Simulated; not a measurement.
# How settings change the result for glassy 76Al2O3-24P2O5 (mol %) (137 atoms)

Aim: see how far forces, energy, pressure and gap of glassy 76Al2O3-24P2O5 (mol %) (137 atoms) move when the settings change, and what each change costs. A setting counts as converged where the r.m.s. difference of forces stays under 1 % of the r.m.s. force.

Calculated with an electronic-structure code; Kohn-Sham DFT, PBE, PAW (set soft_2), plane waves.

Report form: the programs' logs are mostly left out.

## 1. Starting point

The cell holds 137 atoms: 38 Al, 12 P and 87 O. Its edges and angles: a = 11.638 Å, b = 11.638 Å, c = 11.638 Å, α = 90.0°, β = 90.0°, γ = 90.0°. 137 atoms (38 Al, 12 P, 87 O) placed at random at 2.77 g/cm³, melted at 4000 K for 10 ps at fixed volume with the Morse and Coulomb pair potential with partial charges (Pedone, Malavasi, Menziani, Cormack and Segre, J. Phys. Chem. B 110, 11780 (2006)). Quenched from 4000 K to 300 K at 50 K/ps and fixed volume, held 10 ps at zero pressure.

Before any run, some limits are plain. The quench rate of 50 K/ps is many orders above laboratory rates, so the cell is likely richer in defects and strain than a real sample. The network of bonds at the start is that of the classical potential that made the cell, and needn't be the one that DFT or experiment would give. Sampling is at Γ alone, for a cell whose shortest periodic width is 12 Å.

## 2. Plane-wave single point

The first run fixes the reference, at a cutoff of 420 eV.

Input file input.yaml:

```yaml
crystal:
  lattice:
    - [11.63754, 0.0, 0.0]
    - [0.0, 11.63754, 0.0]
    - [0.0, 0.0, 11.63754]
  atoms:
    - { symbol: Al, position: [0.68525, 0.09248, 0.43801] }
    - { symbol: Al, position: [0.89465, 0.01485, 0.57772] }
    - { symbol: Al, position: [0.09103, 0.4076, 0.34848] }
    - { symbol: Al, position: [0.60936, 0.33222, 0.5407] }
    - { symbol: Al, position: [0.83042, 0.4798, 0.57071] }
    - { symbol: Al, position: [0.09508, 0.09237, 0.14298] }
    - { symbol: Al, position: [0.11238, 0.03036, 0.72269] }
    - { symbol: Al, position: [0.1297, 0.23331, 0.52452] }
    - { symbol: Al, position: [0.89567, 0.45574, 0.02079] }
    - { symbol: Al, position: [0.54104, 0.98312, 0.92344] }
    - { symbol: Al, position: [0.2931, 0.84774, 0.27704] }
    - { symbol: Al, position: [0.50688, 0.21503, 0.32634] }
    - { symbol: Al, position: [0.88496, 0.71022, 0.1482] }
    - { symbol: Al, position: [0.03196, 0.86196, 0.00964] }
    - { symbol: Al, position: [0.32008, 0.08185, 0.59667] }
    - { symbol: Al, position: [0.48884, 0.41737, 0.78433] }
    - { symbol: Al, position: [0.295, 0.1447, 0.33126] }
    - { symbol: Al, position: [0.72444, 0.86329, 0.44756] }
    - { symbol: Al, position: [0.34978, 0.23492, 0.93961] }
    - { symbol: Al, position: [0.1259, 0.26332, 0.86004] }
    - { symbol: Al, position: [0.3765, 0.74236, 0.62674] }
    - { symbol: Al, position: [0.88404, 0.65594, 0.88251] }
    - { symbol: Al, position: [0.21634, 0.01256, 0.92339] }
    - { symbol: Al, position: [0.12717, 0.33196, 0.09434] }
    - { symbol: Al, position: [0.5039, 0.1952, 0.75638] }
    - { symbol: Al, position: [0.73005, 0.86666, 0.73873] }
    - { symbol: Al, position: [0.80258, 0.00479, 0.96906] }
    - { symbol: Al, position: [0.9947, 0.8486, 0.7921] }
    - { symbol: Al, position: [0.86433, 0.25827, 0.60847] }
    - { symbol: Al, position: [0.07944, 0.59344, 0.97335] }
    - { symbol: Al, position: [0.84626, 0.04418, 0.25498] }
    - { symbol: Al, position: [0.29137, 0.33335, 0.68444] }
    [... 99 atom lines left out ...]
    - { symbol: O, position: [0.68778, 0.94389, 0.87675] }
    - { symbol: O, position: [0.53507, 0.12377, 0.87379] }
    - { symbol: O, position: [0.95606, 0.83126, 0.12869] }
    - { symbol: O, position: [0.10381, 0.57686, 0.63275] }
    - { symbol: O, position: [0.20302, 0.59102, 0.89084] }
    - { symbol: O, position: [0.82301, 0.35857, 0.92319] }
kpoints:
  mp_grid: { grid: [1, 1, 1] }
hamiltonian:
  xc: pbe
scf:
  occupations: { method: fixed }
output:
  forces: true
  stress: true
  populations: true
  dos:
    method: { smearing: { sigma: 0.15 } }
    de: 0.1
    projected: { site_lists: { Al: [Al], O: [O], P: [P] } }
  eigenvalues: true
  write_density: true
  write_potential: true
  volumetric_format: npy
```

Started as:

```console
$ dft run input.yaml --threads 8 --pin off --max-ram 15872MiB --backend cpu --events-out ev --progress --plain --runs-dir out
```

Run time: 16 s. Hardware: 8 threads of Intel Xeon Platinum 8488C (Sapphire Rapids), shared host; peak memory 2.4 GiB.

The run gave:

```yaml
free_energy: -78997.9238 eV
free_energy_per_atom: -576.6272 eV/atom
scf_cycles: 9
pressure: 9.293 GPa
r_m_s_force_component: 1.065 eV/Å
longest_force: 4.035 eV/Å
fermi_energy: 5.002 eV
spacing_of_highest_filled_and_lowest_empty_level: 3.506 eV
spilling_of_the_projection: 0.01182
```

The r.m.s. force component of 1.1 eV/Å and the pressure of 9.3 GPa set the scale for the differences below.

## 3. Cutoff 300 eV

The basis is cut, and this run measures the price in accuracy. It goes from 420 to 300 eV.

input.yaml, the sections that differ from step 2:

```yaml
output:
  forces: true
  stress: true
  populations: true
  dos:
    method: { smearing: { sigma: 0.08 } }
    de: 0.1
    projected: { site_lists: { Al: [Al], O: [O], P: [P] } }
  eigenvalues: true
basis:
  ecutwfc: "300 eV"
# crystal, kpoints, hamiltonian, scf: as in step 2
```

Run time: 11 s. Hardware: 8 threads; peak memory 1.7 GiB.

The program notes that the cutoff lies under the one recommended for these potentials.

Forces differ from the reference by 52 meV/Å r.m.s., 4.9 % of their size, over a tolerance of 1 %; the energy by +272 meV/atom, the pressure by +0.23 GPa and the gap by -0.040 eV. The setting is coarser than the default on purpose.

## 4. Functional r2SCAN (500 eV)

The meta-GGA r2SCAN uses the kinetic energy density as well as the density and its gradient. Besides, the cutoff goes from 420 to 500 eV.

This step: Kohn-Sham DFT, r2SCAN, PAW (set soft_2), plane waves.

input.yaml, the sections that differ from step 3:

```yaml
hamiltonian:
  xc: r2scan
output:
  forces: true
  stress: true
  populations: true
  dos:
    method: { smearing: { sigma: 0.15 } }
    de: 0.1
    projected: { site_lists: { Al: [Al], O: [O], P: [P] } }
  eigenvalues: true
# crystal, kpoints, scf: as in step 3
# basis: removed
```

The job ended after 33 s (8 threads; peak memory 4.9 GiB).

Forces differ from the reference by 156 meV/Å r.m.s., 15 % of their size; the pressure by -5.6 GPa and the gap by +0.62 eV. It took 33 s and 10 cycles; the reference's time can't be set against it, since the two runs asked for unlike analyses.

## 5. Support functions high

The cell is solved in localised support functions. Besides, the program derives a nominal cutoff of 631 eV for this run, against the reference's 420.

This step: Kohn-Sham DFT, PBE, PAW (set soft_2), localised support functions (high).

input.yaml, the sections that differ from step 4:

```yaml
hamiltonian:
  xc: pbe
scf:
  occupations: { method: fixed }
  eigensolver: { kind: { support_functions: { accuracy: high } } }
  max_iter: 150
output:
  forces: true
  stress: true
  populations: true
  dos:
    method: { smearing: { sigma: 0.08 } }
    de: 0.1
    projected: { site_lists: { Al: [Al], O: [O], P: [P] } }
  eigenvalues: true
# crystal, kpoints: as in step 4
```

Wall time 6.3 min (8 threads); peak memory 13 GiB.

The program notes that the band table was not solved further than the SCF left it and it switched symmetry off.

Keys that differ from the reference: support_functions.accuracy = "high" and scf.max_iter = 150.

Forces differ from the reference by 0.78 meV/Å r.m.s., 0.074 % of their size, well within a tolerance of 1 %; the energy by -4.7 meV/atom. It took 6.3 min and 18 cycles; the reference's time can't be set against it, since the two runs asked for unlike analyses.

## 6. Functional HSE06

HSE06 mixes in a quarter of exact exchange at short range, which counters self-interaction, at a higher cost.

This step: Kohn-Sham DFT, HSE06, PAW (set soft_2), plane waves.

Changes to input.yaml since step 5:

```diff
@@ -10,7 +10,5 @@
 hamiltonian:
-  xc: pbe
+  xc: hse06
 scf:
   occupations: { method: fixed }
-  eigensolver: { kind: { support_functions: { accuracy: high } } }
-  max_iter: 150
 output:
```

It took 3 min on 8 threads; peak memory 6.3 GiB.

The program notes that the exchange threshold is loose for the stress and the SCF threshold is loose for the stress.

Forces differ from the reference by 211 meV/Å r.m.s., 20 % of their size; the pressure by -5.8 GPa and the gap by +1.7 eV. It took 3 min and 15 cycles; the reference's time can't be set against it, since the two runs asked for unlike analyses.

The run gave:

```yaml
free_energy: -79013.2234 eV
free_energy_per_atom: -576.7389 eV/atom
scf_cycles: 15
pressure: 3.453 GPa
r_m_s_force_component: 1.047 eV/Å
longest_force: 4.023 eV/Å
fermi_energy: 3.75 eV
spacing_of_highest_filled_and_lowest_empty_level: 5.224 eV
spilling_of_the_projection: 0.01211
```

Length of the force by element and coordination:

```tsv
element	coordination	atoms	mean length of the force (eV/Å)	spread	least	most
Al	all	38	1.86	0.939	0.180	3.98
Al	4	26	2.01	0.905	0.373	3.98
Al	5	10	1.65	0.930	0.180	3.25
Al	6	2	0.976	0.710	0.266	1.69
O	all	87	1.44	0.661	0.281	3.59
O	2	50	1.35	0.582	0.281	2.71
O	3	34	1.54	0.706	0.421	3.59
O	4	3	1.71	1.04	0.587	3.09
P	all	12	2.15	0.984	0.870	4.02
```

Löwdin charges by element and coordination (they lack the spilled electrons, 0.062 e an atom on average):

```tsv
element	coordination	atoms	mean charge (e)	spread	least	most
Al	all	38	1.43	0.0341	1.35	1.50
Al	4	26	1.44	0.0284	1.39	1.50
Al	5	10	1.41	0.016	1.38	1.43
Al	6	2	1.36	0.0103	1.35	1.37
O	all	87	-0.848	0.0445	-0.938	-0.751
O	2	50	-0.832	0.0432	-0.938	-0.751
O	3	34	-0.870	0.0378	-0.913	-0.763
O	4	3	-0.86	0.0116	-0.874	-0.845
P	all	12	2.33	0.0163	2.30	2.35
```

Density of states as counts of states in windows of 1 eV (from the Fermi level), total and the larger projections:

```tsv
from (eV)	to (eV)	total	O p	Al p
-14	-13	0.1	0.1	0.0
-13	-12	1.9	1.2	0.0
-12	-11	4.0	2.5	0.2
-11	-10	12.1	7.7	0.5
-10	-9	8.9	6.0	0.4
-9	-8	26.3	19.2	1.2
-8	-7	40.0	29.9	2.2
-7	-6	41.4	32.2	3.4
-6	-5	54.8	45.5	4.8
-5	-4	69.8	61.0	4.4
-4	-3	87.4	80.1	3.4
-3	-2	76.2	71.6	2.0
-2	-1	75.2	72.2	1.3
-1	0	23.0	22.0	0.5
0	1	0.9	0.9	0.0
1	5	0.0	0.0	0.0
```

The curve was stored every 0.10 eV, coarse against its broadening of 0.08 eV, so these counts are rough.

With fixed occupations the program's Fermi level is the highest filled level; weight inside the gap is the broadening of levels at its edges.

Between -25 and -14 eV lie 174 more states.

The levels nearest the highest filled one (over half full), pooled over k-points and spins:

```tsv
level less the highest filled one (eV)	occupation
-0.715	2
-0.611	2
-0.540	2
-0.500	2
-0.464	2
0	2
5.22	0
6.44	0
6.63	0
6.84	0
6.99	0
7.14	0
```

## 7. With basis.precision = "f64" and scf.eigensolver.kind = "davidson"

Changed here: basis.precision = "f64" and scf.eigensolver.kind = "davidson".

This step: Kohn-Sham DFT, PBE, PAW (set soft_2), plane waves.

input.yaml, the sections that differ from step 6:

```yaml
hamiltonian:
  xc: pbe
scf:
  occupations: { method: fixed }
  eigensolver: { kind: davidson }
output:
  forces: true
  stress: true
  populations: true
  dos:
    method: { smearing: { sigma: 0.1 } }
    de: 0.1
    projected: { site_lists: { Al: [Al], O: [O], P: [P] } }
  eigenvalues: true
basis:
  precision: f64
# crystal, kpoints: as in step 6
```

Wall time 30 s (8 threads); peak memory 2.6 GiB; 3.4 min of CPU time.

Forces differ from the reference by 0.012 meV/Å r.m.s., 0.0012 % of their size, well within a tolerance of 1 %. It took 30 s and 10 cycles; the reference's time can't be set against it, since the two runs asked for unlike analyses.

## 8. All settings compared

Differences are against the plane-wave reference (Kohn-Sham DFT, PBE, PAW (set soft_2), plane waves), whose r.m.s. force component is 1.06 eV/Å. Energies are set beside the reference only for runs with its functional, potentials and electron count. The program adds a Pulay correction for the finite basis to its stress, so pressure follows the cutoff otherwise than in a code without one. Times are for 8 threads of Intel Xeon Platinum 8488C (Sapphire Rapids), shared host. The reference's time includes grids, which some other runs skip.

```tsv
run	Δ force, r.m.s. (meV/Å)	share of r.m.s. force (%)	Δ energy (meV/atom)	Δ pressure (GPa)	Δ gap (eV)	cycles	time	host memory (GiB)
reference	-	-	-	-	-	9	16 s	2.4
cutoff 300 eV	52.0	4.89	272	0.232	-0.0403	10	11 s	1.7
functional r2SCAN (500 eV)	156	14.7	-	-5.56	0.622	10	33 s	4.9
support functions high	0.784	0.0736	-4.71	-0.0062	7.0e-4	18	6.3 min	13
functional HSE06	211	19.8	-	-5.84	1.72	15	3 min	6.3
basis.precision = "f64" and scf.eigensolver.kind = "davidson"	0.012	0.0012	0	0	1.0e-4	10	30 s	2.6
```

## 9. The reference in detail

The comparisons rest on this run, so its electronic structure is set out here.

Neighbours are counted within 2.38 Å (O-Al), 1.98 Å (O-P).

Length of the force by element and coordination:

```tsv
element	coordination	atoms	mean length of the force (eV/Å)	spread	least	most
Al	all	38	1.81	0.935	0.197	3.95
Al	4	26	1.96	0.913	0.328	3.95
Al	5	10	1.60	0.894	0.197	3.15
Al	6	2	0.921	0.703	0.219	1.62
O	all	87	1.55	0.664	0.352	4.04
O	2	50	1.51	0.577	0.352	2.70
O	3	34	1.60	0.732	0.478	4.04
O	4	3	1.73	1.04	0.665	3.15
P	all	12	2.05	0.949	0.707	3.79
```

Löwdin charges by element and coordination (they lack the spilled electrons, 0.060 e an atom on average):

```tsv
element	coordination	atoms	mean charge (e)	spread	least	most
Al	all	38	1.37	0.033	1.30	1.44
Al	4	26	1.39	0.0273	1.34	1.44
Al	5	10	1.35	0.0153	1.32	1.37
Al	6	2	1.31	0.0111	1.30	1.32
O	all	87	-0.818	0.0432	-0.906	-0.725
O	2	50	-0.802	0.0414	-0.906	-0.725
O	3	34	-0.840	0.0372	-0.880	-0.736
O	4	3	-0.831	0.0122	-0.845	-0.815
P	all	12	2.26	0.0171	2.23	2.28
```

States in the cell by windows of 1 eV, zero at the Fermi level; the larger projections on atomic orbitals stand beside the total:

```tsv
from (eV)	to (eV)	total	O p	Al p
-14	-13	0.0	0.0	0.0
-13	-12	2.0	1.2	0.0
-12	-11	0.2	0.1	0.0
-11	-10	6.7	4.1	0.3
-10	-9	14.8	9.3	0.7
-9	-8	17.6	12.6	0.8
-8	-7	35.5	26.0	1.8
-7	-6	46.3	35.1	3.6
-6	-5	52.1	42.2	4.9
-5	-4	68.1	58.2	5.0
-4	-3	90.0	81.4	4.0
-3	-2	81.7	76.3	2.3
-2	-1	80.2	76.7	1.5
-1	0	25.9	24.7	0.6
0	1	1.0	1.0	0.0
1	3	0.0	0.0	0.0
3	4	2.0	0.1	0.2
4	5	4.4	0.6	1.5
```

With fixed occupations the program's Fermi level is the highest filled level; weight inside the gap is the broadening of levels at its edges.

Between -24 and -14 eV lie 174 more states.

The levels nearest the highest filled one (over half full), pooled over k-points and spins:

```tsv
level less the highest filled one (eV)	occupation
-0.695	2
-0.605	2
-0.521	2
-0.471	2
-0.431	2
0	2
3.51	0
4.70	0
4.87	0
5.06	0
5.18	0
5.30	0
```

Electrostatic potential energy in the ac plane at fractional y = 0.343, with atoms of Al and P and O within 0.2 Å of it. With pseudopotentials it is smooth inside the atoms' cores, unlike the true potential.

Values in eV, 13 rows by 16 columns, each cell a mean:
```
  9   6   5  -4   7   6   7   7  -8 -27   2  10  -3 -22   4   9
  8   0  -1   6   8   7   7   6  -9 -31   4  11   1 -16   4   9
  8   2 -14   1   4   4   3  -3  -2   6  11  11  10   8   8   9
  8   4 -20 -10  -7  -8   2   2  -9   0  11  11  11   9   9   9
  9   9   8  -1  -8  -7   5   8 -12  -8   5   9   7   3   2   5
 10   8   7   7   6   7   9   9   1  -6  -7 -17 -29   0   3   8
 10  -8 -25   8  11  11  10   9   3  -7  -6  -1  -5   8   8  10
  6  -4  -7  10  11   9  10  10   9   7   7  10  10  10   8   3
 -3  -7   0   8   4  -4   3   3   2   8   8 -13  -8  -9 -17 -34
  7   5 -15 -16   0 -10  -2 -22 -26   5   6  -9 -19 -38 -22   1
  8   2 -16 -12   7   4   7   7   6   7   8   9   4 -19  -5   9
  4  -7  -5  -2   9  10  10   8   1  -6   6  11  10   0   5  10
  7  -3  -5   1   9  10   5  -8 -25 -38 -10   9  11   9   7   8
```
Columns run along a (11.6 Å; values clipped at the 3rd and 97th percentile), rows up along c (11.6 Å). Atoms in or near the plane, at fractional coordinates: Al at (0.61, 0.54), Al at (0.13, 0.09), Al at (0.29, 0.68), P at (0.57, 0.02), O at (0.95, 0.34), O at (0.75, 0.55), O at (0.50, 0.26), O at (0.18, 0.23), O at (0.58, 0.89), O at (0.82, 0.92).

[end of part 1 of 2]

[Logs are printed without paths, hosts, clocks, repeated set-up lines and the standing remarks that a program may print on its own settings, such as how far it seeks lower states.]

[Hosts, paths, dates, database ids (printed as entryN), source tags and the programs' standing remarks are cut or masked in the printed files.]
